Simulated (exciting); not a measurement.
# Mg3ZnO4: the Mg K edge from the Bethe–Salpeter equation, part 3 of 3

Wanted: the near-edge spectrum and the bound core excitons at the Mg K edge of Mg3ZnO4.

exciting sodium; X-ray absorption, core-level Bethe-Salpeter equation, exchange and statically screened direct term, Tamm-Dancoff, all-electron LAPW+lo LDA.

So far. Step 6 (Exchange alone): Maxima (height): 9.1 eV (0.50) and 13.3 eV (1.52). The spectrum is that of the independent-particle run within 1 %. Step 7 (Direct term alone): Maxima (height): 3.3 eV (0.92), 5.5 eV (0.74), 7.2 eV (0.92) and 10.2 eV (1.00). The spectrum is that of the singlet run within 1 %.

## (9) Local-field cutoff

Changed against the first singlet run: cutoff of the kernels (bohr⁻¹) from 3 to 1.5.

input.xml

```
<input>
  <title>Mg3ZnO4</title>
  <structure speciespath="." autormt="false" epslat="1.0e-5">
    <crystal>
      <basevect>8.0881747381 0.0000000000 0.0000000000</basevect>
      <basevect>0.0000000000 8.0881747381 0.0000000000</basevect>
      <basevect>0.0000000000 0.0000000000 8.0881747381</basevect>
    </crystal>
    <species speciesfile="Zn.xml" rmt="2.240">
      <atom coord="0.0000000000 0.0000000000 0.0000000000"/>
    </species>
    <species speciesfile="Mg.xml" rmt="2.240">
      <atom coord="0.5000000000 0.5000000000 0.0000000000"/>
      <atom coord="0.5000000000 0.0000000000 0.5000000000"/>
      <atom coord="0.0000000000 0.5000000000 0.5000000000"/>
    </species>
    <species speciesfile="O.xml" rmt="1.683">
      <atom coord="0.0000000000 0.5000000000 0.0000000000"/>
      <atom coord="0.0000000000 0.0000000000 0.5000000000"/>
      <atom coord="0.5000000000 0.5000000000 0.5000000000"/>
      <atom coord="0.5000000000 0.0000000000 0.0000000000"/>
    </species>
  </structure>
  <groundstate do="skip" xctype="LDA_PW" ngridk="3 3 3" rgkmax="6.5" gmaxvr="14" nempty="8" swidth="0.001" maxscl="100" epsengy="1e-5"/>
  <xs xstype="BSE" ngridk="4 4 4" ngridq="4 4 4" vkloff="0.097 0.273 0.493" rgkmax="6.5" nempty="32" gqmax="1.5" lmaxapwwf="5" lmaxemat="2" broad="0.01654" tevout="true">
    <energywindow intv="45.444 47.060" points="440"/>
    <screening screentype="full" nempty="55"/>
    <BSE xas="true" xasspecies="2" xasatom="1" xasedge="K" bsetype="singlet" nstlxas="1 28"/>
    <qpointset>
      <qpoint>0 0 0</qpoint>
    </qpointset>
    <plan>
      <doonly task="xsgeneigvec"/>
      <doonly task="screen"/>
      <doonly task="scrcoulint"/>
      <doonly task="exccoulint"/>
    </plan>
  </xs>
</input>
```

input.xml for the last start (plan only)

```
  <plan>
    <doonly task="bse"/>
  </plan>
```

Command:

```sh
$ OMP_NUM_THREADS=1 mpirun -n 4 exciting
$ OMP_NUM_THREADS=4 exciting
```

Numbers of over 12 decimals in the logs are rounded to 6 here.

What it wrote:

```text
| EXCITING SODIUM started for task xsgeneigvec ( 301)                          =
One-shot GS runs for BSE calculations
One-shot GS runs for k+qmt/2 grids
Info(xsgeneigvec): Generating eigenvectors for Q-point      1
Info(xsgeneigvec): Generation of eigenvectors finished
| EXCITING SODIUM started for task screen ( 430)                               =
Info(screenlauncher): Calculating screening for unshifted q-grid.
Info(screenlauncher): Number of q points:      10
Info(screenlauncher): lowest (partially)  unoccupied state:     37
[...]
Info(setup_bse_block): Setting up RR part of hamiltonian
Info(setup_bse_block): Singlet spin state
Info(bse): Diagonalizing RR Hamiltonian (TDA)
Info(bse): Invoking Lapack routine ZHEEVR
      3584 eigen solutions found in the interval:
         i1=       1 i2=    3584
Info(bse): Writing excition energies and oscillator strengths to text file.
Info(makespectrum_dist): Making spectrum using formula for coupling with time reversed AR basis.
Info(makespectrum_dist): Using formalism for vanishing momentum transfer.
Info(writederived): Writing quantities derived from the macroscopic dielectric function.
Info(bselauncher): Spectrum finished for iqmt=  1
Info(bselauncher): All done for BSE type singlet
```

Wall time 17 min (4 MPI ranks of Intel Xeon at 2.50GHz (Skylake/Cascade Lake), shared host).

Wall time by task: xsgeneigvec 32 s, screen 5.3 min, scrcoulint 7.7 min, exccoulint 1.8 min, bse 79 s.

These settings are cheaper. The spectrum differs from the singlet run by 7 % r.m.s. The highest maximum lies at 3.2 eV (1.00), against 10.3 eV (1.00). The kernels miss the short-range part of the Coulomb interaction, its components above their cutoff.

```csv
E (eV),first run,this run
-2.0,0.02,0.02
-1.0,0.03,0.03
0.0,0.05,0.06
1.0,0.12,0.12
2.0,0.32,0.35
3.0,0.83,0.93
4.0,0.66,0.69
5.0,0.68,0.72
6.0,0.71,0.71
7.0,0.88,0.86
8.0,0.72,0.65
9.0,0.75,0.68
10.0,0.98,0.92
11.0,0.83,0.81
12.0,0.36,0.36
13.0,0.23,0.23
14.0,0.17,0.17
15.0,0.17,0.18
16.0,0.15,0.15
17.0,0.18,0.18
```

## (10) Coarser mesh

Changed against the first singlet run: k mesh from 4×4×4 to 2×2×2.

input.xml, as its differences from that of step 9:

```diff
@@ -24,3 +24,3 @@
   <groundstate do="skip" xctype="LDA_PW" ngridk="3 3 3" rgkmax="6.5" gmaxvr="14" nempty="8" swidth="0.001" maxscl="100" epsengy="1e-5"/>
-  <xs xstype="BSE" ngridk="4 4 4" ngridq="4 4 4" vkloff="0.097 0.273 0.493" rgkmax="6.5" nempty="32" gqmax="1.5" lmaxapwwf="5" lmaxemat="2" broad="0.01654" tevout="true">
+  <xs xstype="BSE" ngridk="2 2 2" ngridq="2 2 2" vkloff="0.097 0.273 0.493" rgkmax="6.5" nempty="32" gqmax="3" lmaxapwwf="5" lmaxemat="2" broad="0.01654" tevout="true">
     <energywindow intv="45.444 47.060" points="440"/>
@@ -33,2 +33,5 @@
       <doonly task="xsgeneigvec"/>
+      <doonly task="writepmatxs"/>
+      <doonly task="scrgeneigvec"/>
+      <doonly task="scrwritepmat"/>
       <doonly task="screen"/>
```

input.xml for the last start (plan only)

```
  <plan>
    <doonly task="bse"/>
  </plan>
```

What it wrote:

```text
| EXCITING SODIUM started for task xsgeneigvec ( 301)                          =
One-shot GS runs for BSE calculations
One-shot GS runs for k+qmt/2 grids
Info(xsgeneigvec): Generating eigenvectors for Q-point      1
Info(xsgeneigvec): Generation of eigenvectors finished
| EXCITING SODIUM started for task writepmatxs ( 320)                          =
Info(writepmatxs): Momentum matrix elements finished
| EXCITING SODIUM started for task scrgeneigvec ( 401)                         =
One-shot GS runs for BSE calculations
One-shot GS runs for k+qmt/2 grids
[...]
Info(setup_bse_block): Setting up RR part of hamiltonian
Info(setup_bse_block): Singlet spin state
Info(bse): Diagonalizing RR Hamiltonian (TDA)
Info(bse): Invoking Lapack routine ZHEEVR
       448 eigen solutions found in the interval:
         i1=       1 i2=     448
Info(bse): Writing excition energies and oscillator strengths to text file.
Info(makespectrum_dist): Making spectrum using formula for coupling with time reversed AR basis.
Info(makespectrum_dist): Using formalism for vanishing momentum transfer.
Info(writederived): Writing quantities derived from the macroscopic dielectric function.
Info(bselauncher): Spectrum finished for iqmt=  1
Info(bselauncher): All done for BSE type singlet
```

Wall time 4.6 min (4 MPI ranks).

Wall time by task: xsgeneigvec 12 s, writepmatxs 14 s, scrgeneigvec 11 s, scrwritepmat 12 s, screen 45 s, scrcoulint 34 s, exccoulint 2.4 min, bse 2.1 s.

These settings are cheaper. Against the singlet run the r.m.s. difference is 12 %. The highest maximum lies at 7.4 eV (0.96), against 10.3 eV (1.00). The first bright state moves from 2.23 to 1.59 eV. The lowest bare transition of this run lies at 1.69 eV, against 0.55. A coarse mesh samples few band energies, and it inflates the long-range part of the attraction.

```csv
E (eV),first run,this run
-2.0,0.02,0.02
-1.0,0.03,0.03
0.0,0.05,0.05
1.0,0.12,0.10
2.0,0.32,0.30
3.0,0.83,0.81
4.0,0.66,0.67
5.0,0.68,0.66
6.0,0.71,0.62
7.0,0.88,0.87
8.0,0.72,0.77
9.0,0.75,0.92
10.0,0.98,0.82
11.0,0.83,0.87
12.0,0.36,0.40
13.0,0.23,0.26
14.0,0.17,0.27
15.0,0.17,0.13
16.0,0.15,0.14
17.0,0.18,0.16
```

## (11) The levels of theory side by side

```csv
level,curve passes 0.15 (eV),highest maximum (eV),its height
IP,4.5,13.3,1.52
RPA,4.5,13.3,1.52
direct only,1.3,10.2,1.00
singlet,1.3,10.3,1.00
```

```csv
E (eV),IP,RPA,direct only,singlet
-2.0,0.01,0.01,0.02,0.02
-1.0,0.01,0.01,0.03,0.03
0.0,0.01,0.01,0.05,0.05
1.0,0.02,0.02,0.12,0.12
2.0,0.03,0.03,0.32,0.32
3.0,0.05,0.05,0.84,0.83
4.0,0.11,0.11,0.66,0.66
5.0,0.21,0.21,0.68,0.68
6.0,0.22,0.22,0.71,0.71
7.0,0.25,0.25,0.88,0.88
8.0,0.27,0.27,0.72,0.72
9.0,0.50,0.50,0.75,0.75
10.0,0.41,0.41,0.98,0.98
11.0,0.45,0.45,0.83,0.83
12.0,0.72,0.72,0.36,0.36
13.0,1.48,1.47,0.23,0.23
14.0,1.14,1.15,0.17,0.17
15.0,0.69,0.70,0.17,0.17
16.0,0.52,0.52,0.15,0.15
17.0,0.35,0.35,0.18,0.18
```

## (12) Summary of results

```yaml
absorber_and_edge: Mg K, atom 2
surroundings: 6 O at 2.14 Å (octahedral, site symmetry 4/mmm)
first_bright_state: 2.23 eV from the Kohn–Sham onset, on this mesh
highest_maximum: 10.3 eV
cost_of_the_bse_run: 48 min on 4 MPI ranks of Intel Xeon at 2.50GHz (Skylake/Cascade Lake), shared host; the last task ran on as many threads
```

In words: Is a core exciton bound? No bright one: the first bright state (over 5 % of the brightest) lies at 2.23 eV from the Kohn–Sham onset and at 1.68 eV from the lowest bare transition of its own mesh; weaker or dark states reach down to -0.16 eV. Changing the half width (eV) from 0.45 to 1.35 alters the spectrum by 21 % r.m.s. Exchange alone changes the independent-particle spectrum by 0.7 % r.m.s. Leaving exchange out of the full kernel changes the spectrum by 0.5 % r.m.s. With 64 k points the binding energies are rough, and fine structure above the first lines is partly noise of the mesh. Exchange and the short-range direct term aren't converged in the kernel cutoff. The zero comes from the unshifted 3×3×3 ground-state mesh; it is exact only where the band minimum lies on that mesh. The Kohn–Sham onset, 1249 eV, is no photon energy (tabulated edge of the element: 1303 eV): the scale needs a rigid shift. Bands and screening come from semilocal DFT, whose small gap overscreens. Vibrations and energy-dependent lifetimes are left out. The structure is a Materials Project entry, computed there, and may be a hypothetical form.

[Banner, clock and machine lines of the logs are left out without a mark of their own.]

[Logs are printed without paths, hosts, clocks, repeated set-up lines and the standing remarks that a program may print on its own settings, such as how far it seeks lower states.]

[Hosts, paths, dates, database ids (printed as entryN), source tags and the programs' standing remarks are cut or masked in the printed files.]
